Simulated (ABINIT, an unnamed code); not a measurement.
# NbC (Niobocarbide): electron-phonon coupling

How strong is the electron-phonon coupling in NbC (Niobocarbide)?

Main program and level: ABINIT 10.8.3; DFT PBE, scalar-relativistic, plane waves, PseudoDojo norm-conserving pseudopotentials.

Experimental background.

For NbC, rocksalt (single crystal grown from Co flux), “Superconductivity and Fermi Surface Nesting in the Candidate Dirac Semimetal NbC” (2020, arxiv:2010.14259) gives, by resistivity and susceptibility with McMillan equation: electron-phonon coupling λ (from inverted McMillan equation with mu*=0.13, measured Tc and Debye …) 0.848 [Not measured directly: inferred from measured Tc and transport Debye temperature through …].

## (1) Set-up

It takes space group Fm-3m (No. 225, cubic). The conventional cell has a = 4.469 Å, b = 4.469 Å, c = 4.469 Å, α = 90.00°, β = 90.00°, γ = 90.00°. Nearest to Nb lie 6 C at 2.23 Å. Nearest to C lie 6 Nb at 2.23 Å. Farther neighbours are not listed.

Coordinates:

```cif
data_structure
_symmetry_space_group_name_H-M 'P 1'
_symmetry_Int_Tables_number 1
_cell_length_a 3.1601
_cell_length_b 3.1601
_cell_length_c 3.1601
_cell_angle_alpha 60.000
_cell_angle_beta 60.000
_cell_angle_gamma 60.000
_cell_volume 22.32
loop_
_atom_site_label
_atom_site_type_symbol
_atom_site_fract_x
_atom_site_fract_y
_atom_site_fract_z
_atom_site_occupancy
Nb1 Nb 0.00000 0.00000 0.00000 1
C2 C 0.50000 0.50000 0.50000 1
```

## (2) A first look

A first run with smearing and empty bands tells whether the crystal has a gap, which decides between fixed occupations and smearing later on.

Input file probe.abi:

```
# ground state
tolvrs 1.0d-08
prtden 1
prtwf 1

# basis, mesh and filling
ecut 37.0
ngkpt 8 8 8
nshiftk 1
shiftk 0.0 0.0 0.0
istwfk *1
occopt 7
tsmear 0.005
nband 15
nstep 100
diemac 9.0
prtebands 0
prtgsr 0

# cell and atoms
acell 5.971781949 5.971781949 5.971781949
rprim 
    0.0 0.7071067812 0.7071067812
    0.7071067812 0.0 0.7071067812
    0.7071067812 0.7071067812 0.0
ntypat 2
znucl 41 6
natom 2
typat 1 2
xred 
    0.0 0.0 0.0
    0.5 0.5 0.5
pp_dirpath "./pseudo"
pseudos "Nb.upf, C.upf"
```

Started as:

```bash
$ OMP_NUM_THREADS=1 mpirun -n 16 abinit probe.abi > probe.log
```

Numbers of over 12 decimals in the logs are rounded to 6 here.

probe.abo, the main output file:

```text
[banners, grids, parts of the stress and lines that vanish by symmetry left out]
- input  file    -> probe.abi
- output file    -> probe.abo
- root for input  files -> probei
[...]
Symmetries : space group Fm -3 m (#225); Bravais cF (face-center cubic)
[...]
mpw =        1639          nfft =       46656          nkpt =          29
[...]
== DATASET  1 ==================================================================
[...]
-    --> not optimal distribution: autoparal keyword recommended in input file <--
[...]
cutoff_energies: {ecut:  37.0, pawecutdg:  -1.0, }
[...]
ETOT  1  -68.004197940203    -6.800E+01 1.015E-01 1.821E+03
 ETOT  2  -67.583485816433     4.207E-01 2.238E-02 4.180E+03
 ETOT  3  -68.347923754607    -7.644E-01 1.213E-02 7.834E+00
 ETOT  4  -68.348899668144    -9.759E-04 6.738E-03 3.688E+00
 ETOT  5  -68.348342736588     5.569E-04 1.845E-03 5.332E+00
[...]
ETOT  9  -68.349431117366    -7.081E-09 1.901E-05 9.241E-08
 ETOT 10  -68.349431117375    -9.621E-12 9.195E-06 8.647E-10
 At SCF step   10       vres2   =  8.65E-10 < tolvrs=  1.00E-08 =>converged.
[...]
sigma(1 1)= -9.63401909E-05  sigma(3 2)=  0.00000000E+00
  sigma(2 2)= -9.63401909E-05  sigma(3 1)=  0.00000000E+00
  sigma(3 3)= -9.63401909E-05  sigma(2 1)=  0.00000000E+00
[...]
convergence: {deltae: -9.621E-12, res2:  8.647E-10, residm:  9.195E-06, diffor: null, }
etotal    :  -6.83494311E+01
[...]
sigma(1 1)= -9.63401909E-05  sigma(3 2)=  0.00000000E+00
  sigma(2 2)= -9.63401909E-05  sigma(3 1)=  0.00000000E+00
  sigma(3 3)= -9.63401909E-05  sigma(2 1)=  0.00000000E+00
[...]
- sigma(1 1)= -2.83442627E+00  sigma(3 2)=  0.00000000E+00
- sigma(2 2)= -2.83442627E+00  sigma(3 1)=  0.00000000E+00
- sigma(3 3)= -2.83442627E+00  sigma(2 1)=  0.00000000E+00
[...]
fcart     -0.0000000000E+00 -0.0000000000E+00 -0.0000000000E+00
           strten     -9.6340190886E-05 -9.6340190886E-05 -9.6340190886E-05
================================================================================

[key lines of the parts left out:]
pressure_GPa:   2.8344E+00
```

The job ended after 3.5 s (16 MPI ranks of Arm Neoverse V2, shared host).

Numbers from this step:

```yaml
volume_per_atom: 11.16 Å³
pressure: 2.834 GPa
gap_on_the_k_mesh: 0 eV
```

No gap opens on this mesh, so smearing is kept; the printed pressure holds the stress of the finite basis too.

## (3) Relaxing the cell and atoms

The harmonic expansion needs vanishing forces, and a free crystal bears no stress, so cell and atoms are brought to rest. Stress is more sensitive to the basis than forces are: the last 3 Ha under the cutoff are smoothed with ecutsm, and the cutoff is raised above that of the later runs.

Input file relax.abi:

```
# relaxation
ionmov 2
optcell 2
dilatmx 1.08
ntime 40
tolmxf 1.0d-05
tolvrs 1.0d-14
prtwf 0
prtden 0
chksymtnons 0

# basis, mesh and filling
ecut 46.0
ecutsm 3.0
ngkpt 10 10 10
nshiftk 1
shiftk 0.0 0.0 0.0
istwfk *1
occopt 7
tsmear 0.01
nband 15
nstep 100
diemac 1000000.0
prtebands 0
prtgsr 0

# cell and atoms
acell 5.971781949 5.971781949 5.971781949
rprim 
    0.0 0.7071067812 0.7071067812
    0.7071067812 0.0 0.7071067812
    0.7071067812 0.7071067812 0.0
ntypat 2
znucl 41 6
natom 2
typat 1 2
xred 
    0.0 0.0 0.0
    0.5 0.5 0.5
pp_dirpath "./pseudo"
pseudos "Nb.upf, C.upf"
```

Started as:

```bash
$ OMP_NUM_THREADS=1 mpirun -n 16 abinit relax.abi > relax.log
```

relax.abo, the main output file:

```text
[banners, grids, parts of the stress and lines that vanish by symmetry left out]
- input  file    -> relax.abi
- output file    -> relax.abo
- root for input  files -> relaxi
[...]
Symmetries : space group Fm -3 m (#225); Bravais cF (face-center cubic)
[...]
mpw =        2842          nfft =       64000          nkpt =          47
[...]
== DATASET  1 ==================================================================
[...]
cutoff_energies: {ecut:  46.0, pawecutdg:  -1.0, }
[...]
ETOT  1  -68.005445647530    -6.801E+01 1.232E-01 2.490E+03
 ETOT  2  -67.701433663135     3.040E-01 5.559E-02 4.818E+03
 ETOT  3  -68.349026870013    -6.476E-01 1.333E-02 1.130E+01
 ETOT  4  -68.350004450089    -9.776E-04 5.149E-03 5.108E+00
 ETOT  5  -68.349494962976     5.095E-04 1.598E-03 6.920E+00
[...]
At SCF step   12       vres2   =  9.40E-16 < tolvrs=  1.00E-14 =>converged.
[...]
sigma(1 1)= -1.20173095E-04  sigma(3 2)=  0.00000000E+00
  sigma(2 2)= -1.20173095E-04  sigma(3 1)=  0.00000000E+00
  sigma(3 3)= -1.20173095E-04  sigma(2 1)=  0.00000000E+00
[...]
convergence: {deltae: -3.979E-13, res2:  9.405E-16, residm:  1.211E-05, diffor: null, }
etotal    :  -6.83505335E+01
[...]
ETOT  1  -68.350026663557    -6.835E+01 1.840E-05 5.391E+00
[...]
At SCF step    9       vres2   =  1.32E-16 < tolvrs=  1.00E-14 =>converged.
[...]
sigma(1 1)= -7.30792762E-06  sigma(3 2)=  0.00000000E+00
  sigma(2 2)= -7.30792762E-06  sigma(3 1)=  0.00000000E+00
  sigma(3 3)= -7.30792762E-06  sigma(2 1)=  0.00000000E+00
[...]
convergence: {deltae:  2.842E-13, res2:  1.318E-16, residm:  7.932E-06, diffor: null, }
etotal    :  -6.83506368E+01
[...]
ETOT  1  -68.350634533662    -6.835E+01 9.179E-06 2.346E-02
[...]
At SCF step    8       vres2   =  2.26E-16 < tolvrs=  1.00E-14 =>converged.
[...]
sigma(1 1)= -1.07385972E-07  sigma(3 2)=  0.00000000E+00
  sigma(2 2)= -1.07385972E-07  sigma(3 1)=  0.00000000E+00
  sigma(3 3)= -1.07385972E-07  sigma(2 1)=  0.00000000E+00
[...]
convergence: {deltae:  1.407E-12, res2:  2.261E-16, residm:  1.908E-05, diffor: null, }
etotal    :  -6.83506372E+01
[...]
ETOT  1  -68.350637210121    -6.835E+01 2.237E-05 5.231E-06
[...]
ETOT  6  -68.350637210717     1.180E-12 2.919E-05 3.805E-14
 ETOT  7  -68.350637210717     4.690E-13 9.400E-05 4.294E-17
 At SCF step    7       vres2   =  4.29E-17 < tolvrs=  1.00E-14 =>converged.
[...]
sigma(1 1)= -9.78589206E-11  sigma(3 2)=  0.00000000E+00
  sigma(2 2)= -9.78589172E-11  sigma(3 1)=  0.00000000E+00
  sigma(3 3)= -9.78589119E-11  sigma(2 1)=  0.00000000E+00
[...]
convergence: {deltae:  4.690E-13, res2:  4.294E-17, residm:  9.400E-05, diffor: null, }
etotal    :  -6.83506372E+01
[...]
At Broyd/MD step   4, gradients are converged :
[...]
sigma(1 1)= -9.78589206E-11  sigma(3 2)=  0.00000000E+00
  sigma(2 2)= -9.78589172E-11  sigma(3 1)=  0.00000000E+00
  sigma(3 3)= -9.78589119E-11  sigma(2 1)=  0.00000000E+00
[...]
- sigma(1 1)= -2.87910885E-06  sigma(3 2)=  0.00000000E+00
- sigma(2 2)= -2.87910874E-06  sigma(3 1)=  0.00000000E+00
- sigma(3 3)= -2.87910859E-06  sigma(2 1)=  0.00000000E+00
[...]
fcart     -0.0000000000E+00 -0.0000000000E+00 -0.0000000000E+00
           strten     -9.7858920620E-11 -9.7858917150E-11 -9.7858911946E-11
================================================================================

[key lines of the parts left out:]
pressure_GPa:   2.8791E-06
Total energy (etotal) [Ha]= -6.83506372107168E+01
```

It took 16 s on 16 MPI ranks; 4.3 min of CPU time.

Step by step:

```csv
step,energy less that of the first step (eV),largest force (eV/Å),volume (Å³)
1,0.0000,0.0000,22.32
2,-0.0028,0.0000,22.56
3,-0.0028,0.0000,22.57
4,-0.0028,0.0000,22.57
```

```csv
"conventional cell, symmetrised",before,after,change
a (Å),4.469,4.486,+0.4 %
b (Å),4.469,4.486,+0.4 %
c (Å),4.469,4.486,+0.4 %
volume (Å³/atom),11.16,11.29,+1.2 %
```

The relaxed structure:

```
Nb C
1.0
     0.00000    2.24314    2.24314
     2.24314    0.00000    2.24314
     2.24314    2.24314    0.00000
Nb C
1 1
Direct
  0.00000 0.00000 0.00000
  0.50000 0.50000 0.50000
```

Numbers from this step:

- volume per atom: 11.29 Å³
- pressure: 2.88e-6 GPa

The volume changes by +1.2 % in this run and stands +1.2 % from the first cell.

## (4) Self-consistent run for the response

The response is built on these wavefunctions, so the potential is converged far more tightly than an energy would need. Smearing stays on, as the first look found no gap above 0.3 eV.

Input file gs.abi:

```
# ground state
tolvrs 1.0d-16
prtden 1
prtwf 1

# basis, mesh and filling
ecut 37.0
ngkpt 12 12 12
nshiftk 1
shiftk 0.0 0.0 0.0
istwfk *1
occopt 7
tsmear 0.01
nband 15
nstep 100
diemac 1000000.0
prtebands 0
prtgsr 0

# cell and atoms
acell 5.994742555 5.994742555 5.994742555
rprim 
    0.0 0.7071067812 0.7071067812
    0.7071067812 0.0 0.7071067812
    0.7071067812 0.7071067812 0.0
ntypat 2
znucl 41 6
natom 2
typat 1 2
xred 
    0.0 0.0 0.0
    0.5 0.5 0.5
pp_dirpath "./pseudo"
pseudos "Nb.upf, C.upf"
```

Started as:

```bash
$ OMP_NUM_THREADS=1 mpirun -n 16 abinit gs.abi > gs.log
```

gs.abo, the main output file:

```text
[banners, grids, parts of the stress and lines that vanish by symmetry left out]
- input  file    -> gs.abi
- output file    -> gs.abo
- root for input  files -> gsi
[...]
Symmetries : space group Fm -3 m (#225); Bravais cF (face-center cubic)
[...]
mpw =        1660          nfft =       46656          nkpt =          72
[...]
== DATASET  1 ==================================================================
[...]
cutoff_energies: {ecut:  37.0, pawecutdg:  -1.0, }
[...]
ETOT  1  -68.004594150357    -6.800E+01 2.439E-01 1.834E+03
 ETOT  2  -67.679216925994     3.254E-01 2.446E-02 3.613E+03
 ETOT  3  -68.348645759608    -6.694E-01 1.041E-02 8.017E+00
 ETOT  4  -68.349559596922    -9.138E-04 4.509E-03 3.685E+00
 ETOT  5  -68.348978160149     5.814E-04 1.157E-03 5.358E+00
[...]
ETOT 12  -68.350090603790     1.236E-12 2.668E-05 4.333E-16
 ETOT 13  -68.350090603790    -3.411E-13 3.203E-05 2.335E-17
 At SCF step   13       vres2   =  2.33E-17 < tolvrs=  1.00E-16 =>converged.
[...]
sigma(1 1)=  1.93502802E-05  sigma(3 2)=  0.00000000E+00
  sigma(2 2)=  1.93502802E-05  sigma(3 1)=  0.00000000E+00
  sigma(3 3)=  1.93502802E-05  sigma(2 1)=  0.00000000E+00
[...]
convergence: {deltae: -3.411E-13, res2:  2.335E-17, residm:  3.203E-05, diffor: null, }
etotal    :  -6.83500906E+01
[...]
sigma(1 1)=  1.93502802E-05  sigma(3 2)=  0.00000000E+00
  sigma(2 2)=  1.93502802E-05  sigma(3 1)=  0.00000000E+00
  sigma(3 3)=  1.93502802E-05  sigma(2 1)=  0.00000000E+00
[...]
- sigma(1 1)=  5.69304900E-01  sigma(3 2)=  0.00000000E+00
- sigma(2 2)=  5.69304900E-01  sigma(3 1)=  0.00000000E+00
- sigma(3 3)=  5.69304900E-01  sigma(2 1)=  0.00000000E+00
[...]
fcart     -0.0000000000E+00 -0.0000000000E+00 -0.0000000000E+00
           strten      1.9350280229E-05  1.9350280229E-05  1.9350280229E-05
================================================================================

[key lines of the parts left out:]
pressure_GPa:  -5.6930E-01
```

Elapsed: 6.7 s, on 16 MPI ranks.

Numbers from this step:

| Quantity | Value |
| --- | --- |
| pressure | -0.5693 GPa |

The cell stands at -0.57 GPa: the relaxation ran with a smoothed and higher cutoff and on another k mesh.

[end of part 1 of 6]

[Host names and launcher messages were left out of these logs when they were recorded.]

[Logs are printed without paths, hosts, clocks, repeated set-up lines and the standing remarks that a program may print on its own settings, such as how far it seeks lower states.]

[Hosts, paths, dates, database ids (printed as entryN), source tags and the programs' standing remarks are cut or masked in the printed files.]
